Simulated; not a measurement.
In doubt: one-shot GW on d or f shells is unsure, so the values of those runs are not to be relied on.

Cs2CoAgF6 (Fm-3m), computed twice by G0W0.

It takes space group Fm-3m (No. 225, cubic). Conventional cell: a = 8.946 Å, b = 8.946 Å, c = 8.946 Å, α = 90.00°, β = 90.00°, γ = 90.00°. Nearest to Cs lie 12 F at 3.18 Å. Nearest to Co lie 6 F at 1.90 Å. Nearest to Ag lie 6 F at 2.57 Å. F has 1 Co at 1.90 Å and 1 Ag at 2.57 Å and 4 Cs at 3.18 Å nearest. Farther neighbours and most contacts between anions are not listed.

```
Cs Co Ag F
1.0
     0.00000    4.47297    4.47297
     4.47297    0.00000    4.47297
     4.47297    4.47297    0.00000
Cs Co Ag F
2 1 1 6
Direct
  0.25000 0.25000 0.25000
  0.75000 0.75000 0.75000
  0.00000 0.00000 0.00000
  0.50000 0.50000 0.50000
  0.21275 0.21275 0.78725
  0.21275 0.78725 0.78725
  0.78725 0.78725 0.21275
  0.21275 0.78725 0.21275
  0.78725 0.21275 0.78725
  0.78725 0.21275 0.21275
```

The cell is the Materials Project's (PBE, PBE+U or r2SCAN) relaxed one; the ions were relaxed with PBE or PBE+U in the database cell. Spin-orbit coupling is left out unless a run names it.

The first (start PBE with 60 % exact exchange, 2×2×2 mesh, 746 empty bands, screening to 150 eV, PAW set soft_1 files; 1 × NVIDIA H100 80GB HBM3 (shared by 6 runs) with 2 threads of AMD EPYC 7R13 (Zen 3), shared host) gave, on its mesh: starting gap 9.78 eV, G0W0 gap 7.98 eV, RPA ε∞ (mean) 1.87, 51 s.

The second gave: starting gap 0.86 eV, G0W0 gap 3.18 eV, RPA ε∞ (mean) 2.97, 12 s.

**Question.** What was changed in the input? Choose among start, files, mesh, bands and cutoff, frequency model or another key.

Changed: start from PBE with 60 % exact exchange to PBE+U(Ag-d,2). A jump of this size in the start, with ε∞ moving the other way, marks another functional. Other changes could give like numbers; this is the one that was made.

Limits: not at the basis limit; no spin polarisation; d shell near the gap, gap tends to lie low; d states lean on the start; no spin-orbit coupling; coarse k mesh.

[Paths, hosts, dates, memory and timing lines, banners, echoed tables and standing remarks are left out of the program output.]

[Logs are printed without paths, hosts, clocks, repeated set-up lines and the standing remarks that a program may print on its own settings, such as how far it seeks lower states.]

[Runs of the session that timed out or met a known fault of the program may be left out.]

[Cells called generated may have been cut or substituted from an entry of the Crystallography Open Database or the Materials Project.]

[Hosts, paths, dates, database ids (printed as entryN), source tags and the programs' standing remarks are cut or masked in the printed files.]
